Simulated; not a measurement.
# ZrO2 (P4_2/nmc): zone-centre modes under pressure, part 3 of 3

Aim: how do the optical modes of ZrO2 (P4_2/nmc) move with volume?

DFT LDA, scalar-relativistic, plane waves, PAW; PAW set soft_1.

So far, mean high-frequency dielectric constant: step 4 (zone-centre response at rest) 5.59.

## 6. Zone-centre modes of the member: 1.06 times the volume at rest

The zone-centre modes follow for 1.06 times the volume at rest, with the response to a field.

Input file input.yaml:

```yaml
crystal:
  lattice:
    - [3.6101422009, 0.0, 0.0]
    - [0.0, 3.6101422009, 0.0]
    - [0.0, 0.0, 5.2632002075]
  atoms:
    - { symbol: O, position: [0.0, 0.5, 0.1927862658] }
    - { symbol: O, position: [0.0, 0.5, 0.6927862658] }
    - { symbol: O, position: [0.5, 0.0, 0.3072137342] }
    - { symbol: O, position: [0.5, 0.0, 0.8072137342] }
    - { symbol: Zr, position: [0.0, 0.0, 0.0] }
    - { symbol: Zr, position: [0.5, 0.5, 0.5] }
kpoints:
  mp_grid: { grid: [8, 8, 6] }
hamiltonian:
  xc: lda
  pseudopotentials: { kind: paw, paw: { folder: soft_1 }, xc_functional: pbe }
scf:
  occupations: { method: fixed }
output:
  eigenvalues: true
phonons:
  method: dfpt
  dielectric: true
  rigid_motions: translations
```

On the command line:

```bash
$ dft run input.yaml --threads 8 --pin off --max-ram 16384MiB --backend cpu --events-out ev --progress --plain --runs-dir out
```

Numbers of over 12 decimals in the logs are rounded to 6 here.

The log of the run:

```text
[...]
Crystal: 6 atoms, lattice volume = 68.596 Å³
Basis set: ecut = 420 eV, 1321 PW (Γ), exchange–correlation on 60×60×72 points (8 copies of the dense FFT grid, shifted against one another)
Bands: 30, of which v1, the nominal top of the filled ones, is band 24 counted from 1 (23 counted from 0)
Symmetry: 16 space group operations
k-points: 196 of 384 (irreducible under 1 space group operation, time reversal used)
[...]
SCF iter   1: F=—  HF=-10387.417205 eV  |F-HF|=—  |Δ(HF+E_count)|=         —  Δρ=5.29e-2  dr2=1.57e0  ethr=3.10e-3  ⟨swp⟩=4.0  Hψ=21981  notcnv=0  defer=413
[...]
SCF iter   9: F=-10387.120535 eV  HF=-10387.120535 eV  |F-HF|=3.64e-12  |Δ(HF+E_count)|=  3.91e-10  Δρ=1.61e-7  dr2=1.07e-11  ethr=1.00e-12  ⟨swp⟩=12.3  Hψ=33384  notcnv=0
SCF 1 converged in 9 iterations: F = -10387.120535 eV  dr2 = 1.07e-11
[...]
DFPT response loops at Γ: preconditioner auto → Resta (q_TF=auto, 2.571 Å⁻¹)  ε∞=3.9 (no band partly filled); β = 1.00, the filter's whole step (`scf.mixing.beta` (0.50) is not read by the response loops at its default; to damp them type it under 1.00, their step now; it binds the ground state too); Broyden in place of MSR1
SCF converged after 9 iterations
Free energy (F): -10387.120535 eV
[...]
Internal energy: -10387.120535 eV  (E = F + TS)
E sigma→0 (E₀):  -10387.120535 eV
Fermi energy:    10.465450 eV
[...]
--- Band table (eV; the first three rows and the last of 196) ---
  k-point 0: bands = [... 20 lower, 9.5746, 10.3033, 10.3459, 10.3459, 14.4301, 14.9241, 15.6013, 15.8624, ... 2 higher]
  k-point 1: bands = [... 20 lower, 9.3780, 9.8954, 10.3647, 10.3647, 14.4970, 15.0398, 15.5080, 15.8375, ... 2 higher]
  k-point 2: bands = [... 20 lower, 9.7297, 9.7297, 10.4039, 10.4039, 14.6866, 15.2665, 15.3313, 15.8019, ... 2 higher]
  k-point 195: bands = [... 20 lower, 8.9261, 8.9261, 10.3297, 10.3297, 15.5257, 15.5257, 16.1405, 16.1405, ... 2 higher]
[...]
ASR residual: 6.482e-5 → 0.000e0 eV/Å²; symmetrization residual: 2.481e-6 eV/Å²
  ASR residual per site (eV/Å²): 5.17e-5 5.17e-5 5.17e-5 5.17e-5 6.48e-5 6.48e-5
[...]
ε∞ (high-frequency dielectric tensor):
        5.763537     0.000000     0.000000
        0.000000     5.763537     0.000000
        0.000000     0.000000     5.022176
  ε⁰ (static dielectric tensor: ions relaxed, cell fixed):
      137.046576    -0.000000     0.000000
       -0.000000   137.046576     0.000000
        0.000000     0.000000    18.762102
  ε⁰ − ε∞ (ionic part):
      131.283039    -0.000000     0.000000
       -0.000000   131.283039     0.000000
        0.000000     0.000000    13.739926
[...]
Born effective charges Z* (e; rows j = field, columns β = displacement):
    site 0:
        -2.00607   -0.00000    0.00000
         0.00000   -3.76661   -0.00000
        -0.00000   -0.00000   -2.38989
    site 1:
        -3.76661   -0.00000    0.00000
         0.00000   -2.00607   -0.00000
        -0.00000    0.00000   -2.38989
    site 2:
        -2.00607   -0.00000    0.00000
         0.00000   -3.76661    0.00000
         0.00000    0.00000   -2.38989
    site 3:
        -3.76661   -0.00000    0.00000
         0.00000   -2.00607   -0.00000
        -0.00000   -0.00000   -2.38989
    site 4:
         5.77268    0.00000    0.00000
        -0.00000    5.77268   -0.00000
         0.00000    0.00000    4.77977
    site 5:
         5.77268    0.00000    0.00000
        -0.00000    5.77268   -0.00000
        -0.00000    0.00000    4.77977
  Z* charge neutrality: 6.753e-6 e pre-enforcement
[...]
optical modes at Γ without the LO–TO term, one row a degenerate level:
      ω (cm⁻¹)  modes    IR ((D/Å)²/amu)
         71.61      2            40.5085
        118.55      2             0.0000
        274.93      1             0.0000
        299.84      1             0.0000
        317.34      1            44.5006
        405.98      2             0.0000
        424.93      2            98.2490
        568.52      1             0.0000
        606.81      1             0.0000
        613.42      2             0.0000
  optical modes at Γ + LO–TO along q̂ = [1.0000, 0.0000, 0.0000]:
      ω (cm⁻¹)  modes    IR ((D/Å)²/amu)
         71.61      1            20.2542
        118.55      2             0.0000
        206.27      1             2.0160
[...]
optical modes at Γ + LO–TO along q̂ = [0.0000, 1.0000, 0.0000]:
      ω (cm⁻¹)  modes    IR ((D/Å)²/amu)
[...]
613.42      2             0.0000
        719.33      1            67.3628
  optical modes at Γ + LO–TO along q̂ = [0.0000, 0.0000, 1.0000]:
      ω (cm⁻¹)  modes    IR ((D/Å)²/amu)
         71.61      2            40.5085
        118.55      2             0.0000
        274.93      1             0.0000
        299.84      1             0.0000
        405.98      2             0.0000
        424.93      2            98.2490
        568.52      1             0.0000
        606.81      1             0.0000
        613.36      1            44.5006
        613.42      2             0.0000
```

Elapsed: 59 s, on 8 threads of Arm Neoverse V1, shared host; peak memory 1.8 GiB.

Numbers from this step:

* sum-rule residual before enforcement: 6.48e-5 eV/Å²
* miss of the charge sum rule: 6.75e-6 e
* highest optical mode at the zone centre (no LO-TO term): 613.4 cm⁻¹
* lowest optical zone-centre mode: 71.61 cm⁻¹
* mean high-frequency dielectric constant: 5.516
* largest Born charge (third of the trace): 5.442 e
* mean static dielectric constant: 97.62
* top of the zone-centre spectrum with the field: 719.3 cm⁻¹

Without the LO-TO term. Patterns of degenerate modes are one choice out of their space. The modes at Γ (shares of kinetic energy by element, %):

```csv
mode,frequency (cm⁻¹),symmetry,O %,Zr %
1,0.0,acoustic,26,74
2,0.0,acoustic,26,74
3,0.0,acoustic,26,74
4,71.6,Eu,86,14
5,71.6,Eu,86,14
6,118.5,Eg,5,95
7,118.5,Eg,5,95
8,274.9,B1g,12,88
9,299.8,A1g,100,0
10,317.3,A2u,74,26
11,406.0,Eg,97,3
12,406.0,Eg,97,3
13,424.9,Eu,88,12
14,424.9,Eu,88,12
15,568.5,B1g,88,12
16,606.8,B2u,100,0
17,613.4,Eg,98,2
18,613.4,Eg,98,2
```

Displacements in mode 5 (71.6 cm⁻¹), the largest set to 1:
```
O1   1.00  0.00  0.00
O2  -0.03 -0.02  0.00
O3   1.00  0.00  0.00
O4  -0.03 -0.02  0.00
Zr5 -0.17  0.00  0.00
Zr6 -0.17  0.00  0.00
```

Displacements in mode 14 (424.9 cm⁻¹), the largest set to 1:
```
O1  -0.12 -0.02  0.00
O2   1.00  0.00  0.00
O3  -0.12 -0.02  0.00
O4   1.00  0.00  0.00
Zr5 -0.15  0.00  0.00
Zr6 -0.15  0.00  0.00
```

Transverse modes. Lines of the infrared spectrum (strongest = 100):

```csv
position (cm⁻¹),label,relative intensity
72,Eu,41
118,Eg,0.0
275,B1g,0.0
300,A1g,0.0
317,A2u,45
406,Eg,0.0
425,Eu,100
568,B1g,0.0
607,B2u,0.0
613,Eg,0.0
```

Without the LO-TO term the lowest optical mode is real, 71.6 cm⁻¹, and the highest lies at 613.4 cm⁻¹.

## 7. A member of the series: 0.9 times the volume at rest

The cell is set to 0.9 times the volume at rest, and shape and atoms relax at that volume.

input.yaml, the sections that differ from step 6:

```yaml
crystal:
  lattice:
    - [3.4492944108, 0.0, 0.0]
    - [0.0, 3.4492944108, 0.0]
    - [0.0, 0.0, 4.8952471463]
  atoms:
    - { symbol: O, position: [0.0, 0.5, 0.2285230879] }
    - { symbol: O, position: [0.0, 0.5, 0.7285230879] }
    - { symbol: O, position: [0.5, 0.0, 0.2714769121] }
    - { symbol: O, position: [0.5, 0.0, 0.7714769121] }
    - { symbol: Zr, position: [0.0, 0.0, 0.0] }
    - { symbol: Zr, position: [0.5, 0.5, 0.5] }
output:
  forces: true
  stress: true
  eigenvalues: true
relax:
  adjacent_minimum: "off"
  f_tol: 0.001
  max_steps: 60
  cell: { stress_tol: 0.01, fix: [volume] }
# kpoints, hamiltonian, scf: as in step 6
# phonons: removed
```

The log of the run:

```text
[...]
Crystal: 6 atoms, lattice volume = 58.242 Å³
Basis set: ecut = 420 eV, 1125 PW (Γ)
Bands: 30, of which v1, the nominal top of the filled ones, is band 24 counted from 1 (23 counted from 0)
Symmetry: 16 space group operations
[...]
k-points: 60 of 384
[...]
cell:  # Å, volume = 58.2418 Å³
    - [3.451813, 0, 0.0]
    - [0, 3.451813, 0.0]
    - [0.0, 0.0, 4.888107]
  atoms:
    - { symbol: O, position: [0, 0.5, 0.236711] }
    - { symbol: O, position: [0, 0.5, 0.736711] }
    - { symbol: O, position: [0.5, 0, 0.263289] }
    - { symbol: O, position: [0.5, 0, 0.763289] }
    - { symbol: Zr, position: [0, 0, 0] }
    - { symbol: Zr, position: [0.5, 0.5, 0.5] }
[key lines of the parts left out:]
SCF converged after 6 iterations
Free energy (F): -10386.734130 eV
Fermi energy:    13.772034 eV
P = ⅓ Tr σ = 28.5387 GPa (285.387 kbar)
```

The job ended after 5.3 s (8 threads; peak memory 0.46 GiB).

The steps of the relaxation:

```csv
step,energy less that of the first step (eV),largest force component (eV/Å),pressure (GPa),volume (Å³)
1,0.0000,0.0571,29.48,58.24
2,-0.0006,0.0521,29.41,58.24
3,-0.0030,0.0014,28.67,58.24
4,-0.0037,0.0012,28.50,58.24
5,-0.0039,0.0006,28.54,58.24
6*,-0.0039,0.0006,28.54,58.24
```

Relaxation steps marked * repeat the geometry before them on a plane-wave basis chosen anew for their cell, so energy and pressure can jump there.

Forces are held to the 16 operations that the run works with; a distortion that breaks them can't arise in this run.

```csv
"conventional cell, symmetrised",before,after,change
a (Å),3.449,3.452,+0.1 %
b (Å),3.449,3.452,+0.1 %
c (Å),4.895,4.888,-0.1 %
volume (Å³/atom),9.71,9.71,+0.0 %
```

The atoms that moved most (Å, as changes of fractional coordinates times the final cell):

```csv
atom,dx,dy,dz,length
O2,0.000,0.000,0.040,0.040
O1,0.000,0.000,0.040,0.040
O3,0.000,0.000,-0.040,0.040
O4,0.000,0.000,-0.040,0.040
```

Final coordinates:

```cif
data_structure
_symmetry_space_group_name_H-M 'P 1'
_symmetry_Int_Tables_number 1
_cell_length_a 3.4518
_cell_length_b 3.4518
_cell_length_c 4.8881
_cell_angle_alpha 90.000
_cell_angle_beta 90.000
_cell_angle_gamma 90.000
_cell_volume 58.24
loop_
_atom_site_label
_atom_site_type_symbol
_atom_site_fract_x
_atom_site_fract_y
_atom_site_fract_z
_atom_site_occupancy
O1 O 0.00000 0.50000 0.23671 1
O2 O 0.00000 0.50000 0.73671 1
O3 O 0.50000 0.00000 0.26329 1
O4 O 0.50000 0.00000 0.76329 1
Zr5 Zr 0.00000 0.00000 0.00000 1
Zr6 Zr 0.50000 0.50000 0.50000 1
```

This step gave:

```
pressure          : 28.54 GPa
gap on the k-mesh : 3.675 eV
volume per atom   : 9.707 Å³
```

The largest force component left is 0.59 meV/Å, at a pressure of 28.54 GPa.

## 8. Modes of this member: 0.9 times the volume at rest

The zone-centre modes follow for 0.9 times the volume at rest, with the response to a field.

input.yaml, the sections that differ from step 7:

```yaml
crystal:
  lattice:
    - [3.4518128257, 0.0, 0.0]
    - [0.0, 3.4518128257, 0.0]
    - [0.0, 0.0, 4.8881066862]
  atoms:
    - { symbol: O, position: [0.0, 0.5, 0.2367105993] }
    - { symbol: O, position: [0.0, 0.5, 0.7367105993] }
    - { symbol: O, position: [0.5, 0.0, 0.2632894007] }
    - { symbol: O, position: [0.5, 0.0, 0.7632894007] }
    - { symbol: Zr, position: [0.0, 0.0, 0.0] }
    - { symbol: Zr, position: [0.5, 0.5, 0.5] }
output:
  eigenvalues: true
phonons:
  method: dfpt
  dielectric: true
  rigid_motions: translations
# kpoints, hamiltonian, scf: as in step 7
# relax: removed
```

The log of the run:

```text
[...]
Crystal: 6 atoms, lattice volume = 58.242 Å³
Basis set: ecut = 420 eV, 1125 PW (Γ), exchange–correlation on 48×48×72 points (8 copies of the dense FFT grid, shifted against one another)
Bands: 30, of which v1, the nominal top of the filled ones, is band 24 counted from 1 (23 counted from 0)
Symmetry: 16 space group operations
k-points: 196 of 384 (irreducible under 1 space group operation, time reversal used)
[...]
ω (cm⁻¹)  modes    IR ((D/Å)²/amu)
[...]
optical modes at Γ + LO–TO along q̂ = [0.0000, 1.0000, 0.0000]:
      ω (cm⁻¹)  modes    IR ((D/Å)²/amu)
[...]
optical modes at Γ + LO–TO along q̂ = [0.0000, 0.0000, 1.0000]:
      ω (cm⁻¹)  modes    IR ((D/Å)²/amu)
[...]
663.53      1             0.0000
        686.25      2             0.0000
        734.90      1            63.0504
        765.63      1             0.0000
[key lines of the parts left out:]
SCF converged after 9 iterations
Free energy (F): -10386.734135 eV
Fermi energy:    13.772035 eV
```

It took 48 s on 8 threads; peak memory 1.6 GiB; 5.7 min of CPU time.

Numbers from this step:

- sum-rule residual before enforcement: 1.05e-4 eV/Å²
- miss of the charge sum rule: 0.002123 e
- estimated error of the dielectric tensor: 0.01490
- estimated error of the Born charges: 0.02186 e
- highest optical mode at the zone centre (no LO-TO term): 765.6 cm⁻¹
- lowest optical zone-centre mode: 113.6 cm⁻¹
- mean high-frequency dielectric constant: 5.726
- largest Born charge (third of the trace): 5.746 e
- mean static dielectric constant: 24.20
- top of the zone-centre spectrum with the field: 765.6 cm⁻¹

Without the LO-TO term. Patterns of degenerate modes are one choice out of their space. Modes at Γ, with each element's share of the kinetic energy:

```csv
mode,frequency (cm⁻¹),symmetry,O %,Zr %
1,0.0,acoustic,26,74
2,0.0,acoustic,26,74
3,0.0,acoustic,26,74
4,113.6,A1g,100,0
5,177.2,Eg,1,99
6,177.2,Eg,1,99
7,321.4,Eu,82,18
8,321.4,Eu,82,18
9,365.4,A2u,74,26
10,394.4,B1g,1,99
11,435.1,Eu,92,8
12,435.1,Eu,92,8
13,612.0,Eg,100,0
14,612.0,Eg,100,0
15,663.5,B1g,99,1
16,686.2,Eg,99,1
17,686.2,Eg,99,1
18,765.6,B2u,100,0
```

Transverse modes. Lines of the infrared spectrum (strongest = 100):

```csv
position (cm⁻¹),label,relative intensity
114,A1g,0.0
177,Eg,0.0
321,Eu,100
365,A2u,79
394,B1g,0.0
435,Eu,63
612,Eg,0.0
664,B1g,0.0
686,Eg,0.0
766,B2u,0.0
```

Without the LO-TO term the lowest optical mode is real, 114 cm⁻¹, and the highest lies at 765.6 cm⁻¹.

Between step 4 and this run (volume ratio 0.9) the value for the mean high-frequency dielectric constant moves from 5.59 to 5.73 (+2 %).

## 9. All members side by side

The members are set side by side, also those not shown above.

Each row is one cell with its response, relaxed at fixed volume as far as symmetry leaves anything free; energies are extrapolated to zero smearing, and E0 is that at rest; the axis is the Cartesian z axis of the cell; shape and atoms are relaxed in each cell where symmetry leaves them free. State of the crystal along the series:

```csv
volume ratio,V (Å³/atom),pressure (GPa),E - E0 (meV/atom),first cell vector (Å),third cell vector (Å),gap on mesh (eV),ε∞ along the axis,"ε∞ across the axis, mean",ε0 along the axis,"ε0 across the axis, mean","largest Born charge in size, a third of the trace (e)","top mode with the field, highest of q along x, y and z (cm⁻¹)"
0.9,9.707,28.54,86.19,3.452,4.888,3.675,5.68,5.749,22.97,24.81,5.745,765.6
0.92,9.923,21.35,52.7,3.475,4.931,3.779,5.584,5.753,22.34,27.4,5.691,742.9
0.94,10.14,14.99,28.33,3.497,4.975,3.88,5.491,5.756,21.72,30.79,5.642,739.6
0.96,10.35,9.35,12.04,3.518,5.02,3.931,5.403,5.759,21.13,35.36,5.597,736
0.98,10.57,4.374,2.849,3.538,5.066,3.959,5.319,5.761,20.58,41.77,5.556,732.3
0.99,10.68,2.112,0.679,3.548,5.09,3.975,5.279,5.762,20.32,46,5.538,730.5
1,10.79,-0.006954,0,3.558,5.113,3.991,5.24,5.763,20.07,51.2,5.521,728.7
1.02,11,-3.846,2.63,3.576,5.162,3.99,5.164,5.764,19.6,65.91,5.49,725.3
1.04,11.22,-7.194,10.14,3.594,5.212,3.978,5.092,5.765,19.16,90.69,5.464,722.1
1.06,11.43,-10.09,21.79,3.61,5.263,3.965,5.022,5.763,18.76,137.1,5.442,719.3
```

Without the LO-TO term; each mode is tracked from rest by its pattern, and modes that stay within 0.3 cm⁻¹ of each other stand once; shape and atoms are relaxed in each cell where symmetry leaves them free. Optical modes along the series:

```csv
V (Å³/atom),mode 4 to Eg (cm⁻¹),mode 6 to Eu (cm⁻¹),mode 8 A1g (cm⁻¹),mode 9 B1g (cm⁻¹),mode 10 A2u (cm⁻¹),mode 11 Eu (cm⁻¹),mode 13 Eg (cm⁻¹),mode 15 B1g (cm⁻¹),mode 16 Eg (cm⁻¹),mode 18 B2u (cm⁻¹)
9.707,177.2,321.4,113.6,394.4,365.4,435.1,612,663.5,686.2,765.6
9.923,170.8,274.2,170.5,379.9,358.3,445.1,571.3,648.6,683.9,742.7
10.14,164.1,235.7,207,365.5,351.8,447.9,537.9,634.7,676.8,720.7
10.35,157.1,202,233.1,351,345.5,447.1,508.9,621.6,667.7,699.5
10.57,149.9,171.5,252.9,336.3,339.5,444.4,483.4,609.4,657.5,679.3
10.68,146.1,157.2,261.1,328.9,336.6,442.5,471.6,603.6,652.2,669.5
10.79,142.3,143.5,268.5,321.4,333.7,440.4,460.6,598,646.8,660
11,134.5,117.7,281,306.3,328.1,435.6,440.3,587.4,635.8,641.5
11.22,126.6,93.72,291.3,290.8,322.6,430.4,422.1,577.5,624.6,623.8
11.43,118.5,71.61,299.8,274.9,317.3,424.9,406,568.5,613.4,606.8
```

From cubic fits (parabolas where under five rows exist) of ln ω and P against ln V through the rows within about 4 % of rest: γ = −d ln ω / d ln V and dω/dP = γ ω / B. Slopes at rest:

```csv
mode,fitted frequency at rest (cm⁻¹),Grüneisen parameter γ,dω/dP (cm⁻¹/GPa)
mode 4 to Eg,142.3,2.7,1.87
mode 6 to Eu,143.5,9.37,6.55
mode 8 A1g,268.6,-2.59,-3.38
mode 9 B1g,321.4,2.34,3.66
mode 10 A2u,333.7,0.86,1.39
mode 11 Eu,440.4,0.5,1.08
mode 13 Eg,460.6,2.34,5.24
mode 15 B1g,598,0.92,2.69
mode 16 Eg,646.8,0.84,2.66
mode 18 B2u,659.9,1.44,4.62
```

## 10. Outcome

- members: 10
- highest optical mode at the zone centre (no LO-TO term), at rest: 660.0 cm⁻¹
- bulk modulus at rest: 205 GPa
- mode 13 Eg, γ: 2.34
- mode 15 B1g, γ: 0.92
- mode 16 Eg, γ: 0.84
- mode 18 B2u, γ: 1.44

The series spans -10.1 to 28.5 GPa, and the slope at rest gives a bulk modulus of 205 GPa. Among the modes in the table of slopes γ runs from -2.59 (mode 8 A1g) to 9.37 (mode 6 to Eu). A negative γ means that the mode softens under pressure. ε∞ along z is 5.24 at rest, with d ln ε∞ / d ln V = -0.74. One k mesh and one cutoff serve the ground states and modes of all volumes; the field response picks its own mesh. These are harmonic frequencies at zero temperature: anharmonic shifts, linewidths and thermal expansion are left out. The PAW files were made for PBE; the program adapts parts of them to the functional of the run, but their partial waves stay those of PBE, an approximation that was not tested in this session. Only the zone centre was solved, so an instability at another wavevector cannot show here.

[Logs are printed without paths, hosts, clocks, repeated set-up lines and the standing remarks that a program may print on its own settings, such as how far it seeks lower states.]

[Hosts, paths, dates, database ids (printed as entryN), source tags and the programs' standing remarks are cut or masked in the printed files.]
